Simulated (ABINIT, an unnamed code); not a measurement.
## GeS (Pnma): bands and cutoff in G0W0 with ABINIT

Wanted: a converged G0W0 gap of GeS (Pnma), or an estimate of the limit.

Program: ABINIT 10.8.3. Level of theory: PBE and many-body steps on it, plane waves. Results are calculated unless marked as measured.

### Step 1. The starting structure

It takes space group Pnma (No. 62, orthorhombic). The conventional cell has a = 10.481 Å, b = 3.646 Å, c = 4.299 Å, α = 90.00°, β = 90.00°, γ = 90.00°. Nearest to Ge lie 3 S at 2.44 to 2.45 Å. Nearest to S lie 3 Ge at 2.44 to 2.45 Å. Farther neighbours and most contacts between anions are not listed.

The cell and positions come from the Crystallography Open Database and are kept as given unless a step says otherwise.

### Step 2. Empty states on the mesh, 1×4×4 mesh, 430 bands

This step: ABINIT 10.8.3; DFT, PBE, plane waves, norm-conserving pseudopotentials.

The sums over transitions need many empty states on a uniform mesh; this step solves for them.

Input file run.abi:

```
acell 3*1.0 Angstrom
rprim 
  10.481000000000 0.000000000000 0.000000000000
  0.000000000000 3.646000000000 0.000000000000
  0.000000000000 0.000000000000 4.299000000000
ntypat 2
znucl 32 16
natom 8
typat 1 1 1 1 2 2 2 2
xred 
  0.122100000000 0.250000000000 0.127700000000
  0.377900000000 0.750000000000 0.627700000000
  0.622100000000 0.250000000000 0.372300000000
  0.877900000000 0.750000000000 0.872300000000
  0.849500000000 0.250000000000 0.502300000000
  0.650500000000 0.750000000000 0.002300000000
  0.349500000000 0.250000000000 0.997700000000
  0.150500000000 0.750000000000 0.497700000000
pp_dirpath "pseudos"
pseudos "Ge.upf, S.upf"
ecut 56
ngkpt 1 4 4
nshiftk 1
shiftk 0 0 0
kptopt 1
chksymbreak 0
iscf -2
irdden 1
istwfk *1
nband 430
nbdbuf 38
tolwfr 1e-09
nstep 60
prtvol 0
indata_prefix "in"
outdata_prefix "out"
tmpdata_prefix "tmp"
```

On the command line:

```
OMP_NUM_THREADS=1 mpirun -n 9 abinit run.abi > log
```

Numbers of over 12 decimals in the logs are rounded to 6 here.

Log:

```text
.Version 10.8.3 of ABINIT. v10.8.2 released Aug 2026.

 Symmetries : space group Pn m a (# 62); Bravais oP (primitive ortho.)
[... echo of the input left out ...]
== DATASET  1 ==================================================================
-   mpi_nproc: 9, omp_nthreads: 1 (-1 if OMP is not activated)

--- !DatasetInfo
iteration_state: {dtset: 1, }
dimensions: {natom: 8, nkpt: 9, mband: 430, nsppol: 1, nspinor: 1, nspden: 1, mpw: 22228, }
cutoff_energies: {ecut:  56.0, pawecutdg:  -1.0, }
[...]
3.39508    3.39909    3.40258    3.40273    3.40699    3.40877    3.41782    3.43397
   3.43446    3.44963    3.45008    3.45405    3.45805    3.46282    3.46952    3.47188
   3.47604    3.51023    3.53514    3.53822    3.53894    3.54219
 prteigrs : prtvol=0 or 1, do not print more k-points.

== END DATASET(S) ==============================================================
================================================================================

 -outvars: echo values of variables after computation  --------
            nband         430
             nkpt           9
          spgroup          62
 [... the other variables as echoed above ...]

 Calculation completed.
```

Elapsed: 13 min, on 9 MPI ranks of Arm Neoverse V1, shared host; peak memory 2.6 GiB.

Numbers from this step:

- gap: 1.131 eV
- k of the valence top: 0, 0, 0
- k of the conduction bottom: 0, 0, 0
- least direct gap: 1.131 eV
- k points computed: 9
- lowest point of the top converged band, above the valence top: 83.2924 eV

On this mesh the gap is 1.131 eV.

The density comes from a self-consistent run that is not shown.

### Step 3. Screening, 1×4×4 mesh, 98 bands, screening to 76.2 eV

The RPA dielectric matrix is built and inverted for each q.

This step: RPA screening on PBE, plane waves, norm-conserving pseudopotentials.

run.abi, as its differences from that of step 2:

```diff
@@ -26,10 +26,11 @@
 chksymbreak 0
-iscf -2
-irdden 1
 istwfk *1
-nband 430
-nbdbuf 38
-tolwfr 1e-09
-nstep 60
-prtvol 0
+occopt 1
+irdwfk 1
+optdriver 3
+nband 98
+ecuteps 2.8
+inclvkb 2
+awtr 1
+symchi 1
 indata_prefix "in"
```

On the command line:

```
OMP_NUM_THREADS=1 mpirun -n 16 abinit run.abi > log
```

Log:

```text
.Version 10.8.3 of ABINIT. v10.8.2 released Aug 2026.

 Symmetries : space group Pn m a (# 62); Bravais oP (primitive ortho.)
[... echo of the input left out ...]
== DATASET  1 ==================================================================
-   mpi_nproc: 16, omp_nthreads: 1 (-1 if OMP is not activated)

--- !DatasetInfo
iteration_state: {dtset: 1, }
dimensions: {natom: 8, nkpt: 9, mband: 98, nsppol: 1, nspinor: 1, nspden: 1, mpw: 22228, }
cutoff_energies: {ecut:  56.0, pawecutdg:  -1.0, }
electrons: {nelect:   1.12000000E+02, charge:   0.00000000E+00, occopt:   1.00000000E+00, tsmear:   1.00000000E-02, }

 SCREENING: Calculation of the susceptibility and dielectric matrices

 Based on a program developped by R.W. Godby, V. Olevano, G. Onida, and L. Reining.
 Incorporated in ABINIT by V. Olevano, G.-M. Rignanese, and M. Torrent.
.Using double precision arithmetic ; gwpc =  8

[... cell and pseudopotentials left out ...]
--------------------------------------------------------------------------------

 ==== K-mesh for the wavefunctions ====
 Number of points in the irreducible wedge :     9
[... list of points left out ...]
 Together with  8 symmetry operations and time-reversal symmetry
 yields    16 points in the full Brillouin Zone.

 ==== Q-mesh for the screening function ====
 Number of points in the irreducible wedge :     9
[... list of points left out ...]
 Together with  8 symmetry operations and time-reversal symmetry
 yields    16 points in the full Brillouin Zone.

 setmesh: FFT mesh size selected  =    90x   30x   36
          total number of points  =        97200

 vcoul_init : cutoff-mode = AUXILIARY_FUNCTION
 q-points for optical limit:   1
     1)      0.000010    0.000020    0.000030

- screening: taking advantage of time-reversal symmetry
- Maximum band index for partially occupied states nbvw = 56
- Remaining bands to be divided among processors   nbcw = 42
- Number of bands treated by each node ~2

 Number of electrons calculated from density =  112.0000; Expected =  112.0000
 average of density, n =  0.101026
 r_s =    1.3320
 omega_plasma =   30.6601 [eV]

 calculating chi0 at frequencies [eV] :
  1    0.000000E+00    0.000000E+00
  2    0.000000E+00    3.066005E+01

--------------------------------------------------------------------------------
  q-point number  1        q = ( 0.000000, 0.000000, 0.000000) [r.l.u.]
--------------------------------------------------------------------------------
[... chi0 elements left out ...]
 For q-point:  0.000010 0.000020 0.000030
  dielectric constant =  11.7889
  dielectric constant without local fields =  13.6452

  Average fulfillment of the sum rule on Im[epsilon] for q-point    1 :     22.81  [%]
[... wings left out ...]
  q-point number  2        q = ( 0.000000, 0.250000, 0.000000) [r.l.u.]
--------------------------------------------------------------------------------
[... chi0 elements left out ...]
  Average fulfillment of the sum rule on Im[epsilon] for q-point    2 :     25.19  [%]

 [... 7 further q-points ...]
```

The job ended after 82 s (16 MPI ranks; peak memory 19 GiB; 22 min of CPU time).

Numbers from this step:

```yaml
eps_infinity_with_local_fields_on_this_mesh_along_the_program_s_q_direction: 11.79
the_same_without_local_fields: 13.65
plasma_frequency: 30.66 eV
plane_waves_in_the_screening_matrix: 241
```

Local fields lower ε∞ by 14 %. On a Γ-centred mesh this coarse the value itself is usually too large, while a short band sum pulls it down.

### Step 4. 98 bands, 76.2 eV

The self-energy is evaluated for the states that the input lists, and the levels follow from it, in one-shot runs by the linearised quasiparticle equation.

This step: G0W0 on PBE, plane waves, norm-conserving pseudopotentials.

run.abi, as its differences from that of step 3:

```diff
@@ -29,8 +29,15 @@
 irdwfk 1
-optdriver 3
+optdriver 4
 nband 98
+gwcalctyp 0
+ecutsigx 56
+symsigma 1
+nkptgw 1
+kptgw 
+  0.0000000000 0.0000000000 0.0000000000
+bdgw 
+  55 58
 ecuteps 2.8
-inclvkb 2
-awtr 1
-symchi 1
+irdscr 1
+ppmodel 1
 indata_prefix "in"
```

Log:

```text
.Version 10.8.3 of ABINIT. v10.8.2 released Aug 2026.

 Symmetries : space group Pn m a (# 62); Bravais oP (primitive ortho.)
[... echo of the input left out ...]
== DATASET  1 ==================================================================
-   mpi_nproc: 16, omp_nthreads: 1 (-1 if OMP is not activated)

--- !DatasetInfo
iteration_state: {dtset: 1, }
dimensions: {natom: 8, nkpt: 9, mband: 98, nsppol: 1, nspinor: 1, nspden: 1, mpw: 22228, }
cutoff_energies: {ecut:  56.0, pawecutdg:  -1.0, }
electrons: {nelect:   1.12000000E+02, charge:   0.00000000E+00, occopt:   1.00000000E+00, tsmear:   1.00000000E-02, }

 SIGMA: Calculation of the GW corrections

 Based on a program developped by R.W. Godby, V. Olevano, G. Onida, and L. Reining.
 Incorporated in ABINIT by V. Olevano, G.-M. Rignanese, and M. Torrent.
.Using double precision arithmetic ; gwpc =  8

[... cell and pseudopotentials left out ...]
--------------------------------------------------------------------------------

 ==== K-mesh for the wavefunctions ====
 Number of points in the irreducible wedge :     9
[... list of points left out ...]
 Together with  8 symmetry operations and time-reversal symmetry
 yields    16 points in the full Brillouin Zone.

 ==== Q-mesh for screening function ====
 Number of points in the irreducible wedge :     9
[... list of points left out ...]
 Together with  8 symmetry operations and time-reversal symmetry
 yields    16 points in the full Brillouin Zone.

 vcoul_init : cutoff-mode = AUXILIARY_FUNCTION
 q-points for optical limit:   1
     1)      0.000010    0.000020    0.000030
 setmesh: FFT mesh size selected  =   144x   50x   60
          total number of points  =       432000

 Number of electrons calculated from density =  112.0000; Expected =  112.0000
 average of density, n =  0.101026
 r_s =    1.3320
 omega_plasma =   30.6601 [eV]

 === KS Band Gaps ===
  >>>> For spin  1
   Minimum direct gap =   1.1306 [eV], located at k-point      :   0.0000  0.0000  0.0000
   Fundamental gap    =   1.1306 [eV], Top of valence bands at :   0.0000  0.0000  0.0000
                                       Bottom of conduction at :   0.0000  0.0000  0.0000
 SIGMA fundamental parameters:
 PLASMON POLE MODEL  1
 number of plane-waves for SigmaX                22179
 number of plane-waves for SigmaC and W            241
 number of plane-waves for wavefunctions         22179
 number of bands                                    98
 number of independent spin polarizations            1
 number of spinorial components                      1
 number of k-points in IBZ                           9
 number of q-points in IBZ                           9
 number of symmetry operations                       8
 number of k-points in BZ                           16
 number of q-points in BZ                           16
 number of frequencies for dSigma/dE                 9
 frequency step for dSigma/dE [eV]                0.25
 number of omega for Sigma on real axis              0
 max omega for Sigma on real axis  [eV]           0.00
 zcut for avoiding poles [eV]                     0.10

 EPSILON^-1 parameters (SCR file):
 dimension of the eps^-1 matrix on file            241
 dimension of the eps^-1 matrix used               241
 number of plane-waves for wavefunctions         22179
 number of bands                                    98
 number of q-points in IBZ                           9
 number of frequencies                               2
 number of real frequencies                          1
 number of imag frequencies                          1

 matrix elements of self-energy operator (all in [eV])

 Perturbative Calculation

--- !SelfEnergy_ee
iteration_state: {dtset: 1, }
kpoint     : [   0.000,    0.000,    0.000, ]
spin       : 1
KS_gap     :    1.131
QP_gap     :    1.705
Delta_QP_KS:    0.574
data: !SigmaeeData |
     Band     E0 <VxcDFT>   SigX SigC(E0)      Z dSigC/dE  Sig(E)    E-E0       E
       55   4.583 -12.823 -15.086   2.669   0.779  -0.284 -12.507   0.317   4.900
       56   5.423 -13.494 -15.302   2.416   0.782  -0.279 -13.019   0.475   5.898
       57   6.554 -11.378  -7.293  -2.775   0.801  -0.249 -10.329   1.049   7.603
       58   8.008 -11.105  -6.965  -2.830   0.803  -0.245 -10.053   1.053   9.061

== END DATASET(S) ==============================================================
================================================================================

 -outvars: echo values of variables after computation  --------
           etotal      0.0000000000E+00
            nband          98
             nkpt           9
          spgroup          62
 [... the other variables as echoed above ...]

 Calculation completed.
```

Wall time 8.8 s (16 MPI ranks); peak memory 3.2 GiB.

This step gave:

```
G0W0 gap on the points computed              : 1.705 eV
starting gap on the mesh                     : 1.131 eV
k of the valence top                         : 0, 0, 0
k of the conduction bottom                   : 0, 0, 0
Z at the valence top                         : 0.782
Z at the conduction bottom                   : 0.801
least direct G0W0 gap on the computed points : 1.705 eV
```

The gap on the mesh goes from 1.13 eV to 1.71 eV, a correction of +0.57 eV.

### Step 5. Screening, 1×4×4 mesh, 193 bands, screening to 141.5 eV

This step: RPA screening on PBE, plane waves, norm-conserving pseudopotentials.

run.abi, as its differences from that of step 4:

```diff
@@ -29,15 +29,8 @@
 irdwfk 1
-optdriver 4
-nband 98
-gwcalctyp 0
-ecutsigx 56
-symsigma 1
-nkptgw 1
-kptgw 
-  0.0000000000 0.0000000000 0.0000000000
-bdgw 
-  55 58
-ecuteps 2.8
-irdscr 1
-ppmodel 1
+optdriver 3
+nband 193
+ecuteps 5.2
+inclvkb 2
+awtr 1
+symchi 1
 indata_prefix "in"
```

Log:

```text
.Version 10.8.3 of ABINIT. v10.8.2 released Aug 2026.

 Symmetries : space group Pn m a (# 62); Bravais oP (primitive ortho.)
[... echo of the input left out ...]
== DATASET  1 ==================================================================
-   mpi_nproc: 16, omp_nthreads: 1 (-1 if OMP is not activated)

--- !DatasetInfo
iteration_state: {dtset: 1, }
dimensions: {natom: 8, nkpt: 9, mband: 193, nsppol: 1, nspinor: 1, nspden: 1, mpw: 22228, }
cutoff_energies: {ecut:  56.0, pawecutdg:  -1.0, }
electrons: {nelect:   1.12000000E+02, charge:   0.00000000E+00, occopt:   1.00000000E+00, tsmear:   1.00000000E-02, }

 SCREENING: Calculation of the susceptibility and dielectric matrices

 Based on a program developped by R.W. Godby, V. Olevano, G. Onida, and L. Reining.
 Incorporated in ABINIT by V. Olevano, G.-M. Rignanese, and M. Torrent.
.Using double precision arithmetic ; gwpc =  8

[... cell and pseudopotentials left out ...]
--------------------------------------------------------------------------------

 ==== K-mesh for the wavefunctions ====
 Number of points in the irreducible wedge :     9
[... list of points left out ...]
 Together with  8 symmetry operations and time-reversal symmetry
 yields    16 points in the full Brillouin Zone.

 ==== Q-mesh for the screening function ====
 Number of points in the irreducible wedge :     9
[... list of points left out ...]
 Together with  8 symmetry operations and time-reversal symmetry
 yields    16 points in the full Brillouin Zone.

 setmesh: FFT mesh size selected  =    90x   32x   36
          total number of points  =       103680

 vcoul_init : cutoff-mode = AUXILIARY_FUNCTION
 q-points for optical limit:   1
     1)      0.000010    0.000020    0.000030

- screening: taking advantage of time-reversal symmetry
- Maximum band index for partially occupied states nbvw = 56
- Remaining bands to be divided among processors   nbcw = 137
- Number of bands treated by each node ~8

 Number of electrons calculated from density =  112.0000; Expected =  112.0000
 average of density, n =  0.101026
 r_s =    1.3320
 omega_plasma =   30.6601 [eV]

 calculating chi0 at frequencies [eV] :
  1    0.000000E+00    0.000000E+00
  2    0.000000E+00    3.066005E+01

--------------------------------------------------------------------------------
  q-point number  1        q = ( 0.000000, 0.000000, 0.000000) [r.l.u.]
--------------------------------------------------------------------------------
[... chi0 elements left out ...]
 For q-point:  0.000010 0.000020 0.000030
  dielectric constant =  11.8234
  dielectric constant without local fields =  13.6745

  Average fulfillment of the sum rule on Im[epsilon] for q-point    1 :     33.95  [%]
[... wings left out ...]
  q-point number  2        q = ( 0.000000, 0.250000, 0.000000) [r.l.u.]
--------------------------------------------------------------------------------
[... chi0 elements left out ...]
  Average fulfillment of the sum rule on Im[epsilon] for q-point    2 :     35.22  [%]

 [... 7 further q-points ...]
```

Wall time 5.2 min (16 MPI ranks); peak memory 21 GiB; 83 min of CPU time.

This step gave:

| Item | Value |
| --- | --- |
| ε∞ with local fields, on this mesh, along the program's q direction | 11.82 |
| the same without local fields | 13.67 |
| plasma frequency | 30.66 eV |
| plane waves in the screening matrix | 635 |

(Continued in part 2 of 2.)

[Paths, hosts, dates, memory and timing lines, banners, echoed tables and standing remarks are left out of the program output.]

[Logs are printed without paths, hosts, clocks, repeated set-up lines and the standing remarks that a program may print on its own settings, such as how far it seeks lower states.]

[Runs of the session that timed out or met a known fault of the program may be left out.]

[Hosts, paths, dates, database ids (printed as entryN), source tags and the programs' standing remarks are cut or masked in the printed files.]

[G0W0 gaps are taken among the corrected bands and points alone; a level outside them can change the order at an edge.]

[Where the unnamed code stands beside ABINIT at settings called matched, ABINIT's density can come from a denser mesh and the files from another edition; pairs whose starting gaps differed by over 0.03 eV were left out, so agreement reads better than it is.]
